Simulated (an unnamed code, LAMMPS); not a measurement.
# Site preference of N in place of O in glassy 67P2O5-33MgO (mol %) (80 atoms): runs compared

Aim: make N in place of O at several sites of glassy 67P2O5-33MgO (mol %) (80 atoms), relax each, and compare their energies.

Computed with the unnamed code: Kohn-Sham DFT, PBE, PAW (set soft_2), plane waves.

### Step 1. The cell as built

The cell holds 80 atoms: 20 P, 5 Mg and 55 O. Cell: a = 9.952 Å, b = 9.952 Å, c = 9.952 Å, α = 90.0°, β = 90.0°, γ = 90.0°. 80 atoms (20 P, 5 Mg, 55 O) placed at random at 2.73 g/cm³, melted at 4000 K for 10 ps at fixed volume with the Morse and Coulomb pair potential with partial charges (Pedone, Malavasi, Menziani, Cormack and Segre, J. Phys. Chem. B 110, 11780 (2006)). Quenched from 4000 K to 300 K at 25 K/ps and fixed volume, held 5 ps.

Limits known from the start: The quench rate of 25 K/ps far exceeds what a furnace or splat quench reaches, so expect more defects and frozen-in strain than in a real sample. The starting topology of bonds comes from the classical model, and needn't be the one that DFT or experiment would give. Sampling is at Γ alone, for a cell whose shortest periodic width is 10 Å.

### Step 2. The reference run

The reference is a single point at the end of the relaxation.

Every defect cell starts from the geometry of this run and is relaxed in the fixed cell.

Its input, with most atom lines left out:

```yaml
crystal:
  lattice:
    - [9.9517, 0.0, 0.0]
    - [0.0, 9.9517, 0.0]
    - [0.0, 0.0, 9.9517]
  atoms:
    - { symbol: P, position: [0.96008, 0.77197, 0.28161] }
    - { symbol: P, position: [0.28152, 0.06019, 0.85394] }
    - { symbol: P, position: [0.62003, 0.84348, 0.82947] }
    - { symbol: P, position: [0.80523, 0.3801, 0.04201] }
    - { symbol: P, position: [0.65215, 0.12402, 0.94574] }
    - { symbol: P, position: [0.17668, 0.16004, 0.34097] }
    - { symbol: P, position: [0.89634, 0.30107, 0.33995] }
    [... atom lines 8 to 80 left out ...]
kpoints:
  mp_grid: { grid: [1, 1, 1] }
hamiltonian:
  xc: pbe
scf:
  occupations: { method: fixed }
output:
  forces: true
  stress: true
  populations: intrinsic
  dos:
    method: { smearing: { sigma: 0.1 } }
    de: 0.1
    projected: { site_lists: { Mg: [Mg], O: [O], P: [P] } }
  eigenvalues: true
  write_density: true
  write_potential: true
  volumetric_format: npy
```

```
free energy per atom   : -699.6430 eV/atom
r.m.s. force component : 0.01299 eV/Å
pressure               : -0.04743 GPa
```

Filled and empty levels are parted by 3.45 eV (at Γ alone); a semilocal functional tends to put such gaps too low. In a disordered cell it changes from sample to sample, and tail or defect levels can set it.

### Step 3. The runs

Each row is one run, on 4 threads of Arm Neoverse V2, shared host. The free energy is the program's total, comparable only between runs with the same functional, potentials and atoms.

```
                                 run  atoms                outcome  ionic steps, all passes  free energy (eV)     time  host memory (GiB)
           Single point at the start     80              converged                        -        -55961.080     10 s                1.1
                          Relaxation     80              converged                       35        -55971.444  3.5 min                1.1
Single point at the relaxed geometry     80              converged                        -        -55971.444     15 s                1.1
          N on a site of O, site O78     80              converged                       35        -55785.912   12 min                1.9
          N on a site of O, site O70     80              converged                        6        -55785.436  2.2 min                2.0
          N on a site of O, site O55     80              converged                       16        -55786.588  6.2 min                1.9
          N on a site of O, site O31     80              converged                       26        -55786.650  8.4 min                1.9
          N on a site of O, site O33     80              converged                       26        -55785.618  9.7 min                1.9
          N on a site of O, site O37     80  cut at the time limit                        8        -55786.293  2.9 min                1.9
```

The surroundings of site O31, the cheapest one, after relaxation, nearest first, numbered as they follow in the input and with coordinates relative to it.

```csv
atom,x,y,z,distance (Å),bonds,moment (μB)
N31,0.04,0.19,0.09,0.21,2,0.45
P5,1.40,0.07,-0.73,1.58,5,0.00
P15,-1.36,0.68,0.94,1.78,6,0.00
O34,-2.16,-0.49,-0.07,2.22,2,0.09
O68,1.11,-1.12,-1.85,2.43,2,0.02
O39,-1.11,-0.72,2.09,2.48,2,0.00
O37,2.23,1.15,0.14,2.51,2,0.06
O40,-0.32,1.83,1.73,2.54,2,0.03
O38,2.38,-1.16,0.12,2.65,2,0.00
O43,1.29,1.19,-1.99,2.65,2,0.00
O56,-1.92,1.91,-0.10,2.71,2,0.00
```

The column of bonds counts only the pairs O-P within 2.11 Å, O-Mg within 2.62 Å, P-N within 2.12 Å; other neighbours, such as metal atoms beside each other in a compound, aren't counted, and periodic images can show an atom twice.

### Step 4. The sites compared

All these cells hold the same atoms, so their energies can be compared with no chemical potential.

| site | neighbours | mean distance (Å) | atoms within 6 Å | energy over the best site (eV) | before relaxation (eV) | gain on relaxing (eV) | moment (μB) |
| --- | --- | --- | --- | --- | --- | --- | --- |
| O31 | P2 | 1.66 | 70 | 0.00 | 0.55 | 0.94 | 1.0 |
| O55 | P2 | 1.59 | 80 | 0.06 | 0.00 | 0.33 | 1.0 |
| O37 * | P2 | 1.61 | 73 | 0.36 | 0.24 | 0.27 | - |
| O78 | P | 1.49 | 70 | 0.74 | 1.46 | 1.11 | 1.0 |
| O33 | MgP | 1.72 | 77 | 1.03 | 1.50 | 0.86 | 1.0 |
| O70 | Mg2P | 1.99 | 76 | 1.21 | 1.04 | 0.22 | 1.0 |

* The relaxation didn't finish, so this cell's energy would fall further, and differences against it can move either way. Neighbours are those of the relaxed host within 2.11 Å (O-P), 2.58 Å (O-Mg); other pairs aren't counted.

### Step 5. Findings

The cheapest site is O31 (2 neighbours, P2); the dearest, O70 (3 neighbours, Mg2P), costs 1.2 eV more. By coordination the energies over the best site are 0.74 eV with 1 neighbour, 0.00 to 1.03 eV with 2 neighbours and 1.21 eV with 3 neighbours. Relaxation changes the order: the best site before relaxing was O55.

Caveats: Defects are neutral and interact with their images. The reference ran with fixed occupations, but 6 of the 6 defect cells with fermi-dirac smearing of 0.025 eV, spin polarised. In a disordered cell the relaxation can also rearrange atoms far from the site. In the spin-polarised runs the search for a state of lower energy was switched off. Only 6 of the 55 O sites were tried; unless symmetry makes the others alike to these, a cheaper one may exist. A local or semilocal functional tends to spread out the unpaired spin of such defects. The stress is far from hydrostatic: its diagonal is 3.0, -0.8, -2.3 GPa, compression counted positive.

The DFT runs together took 45 min of wall time.

[Logs are printed without paths, hosts, clocks, repeated set-up lines and the standing remarks that a program may print on its own settings, such as how far it seeks lower states.]

[Hosts, paths, dates, database ids (printed as entryN), source tags and the programs' standing remarks are cut or masked in the printed files.]
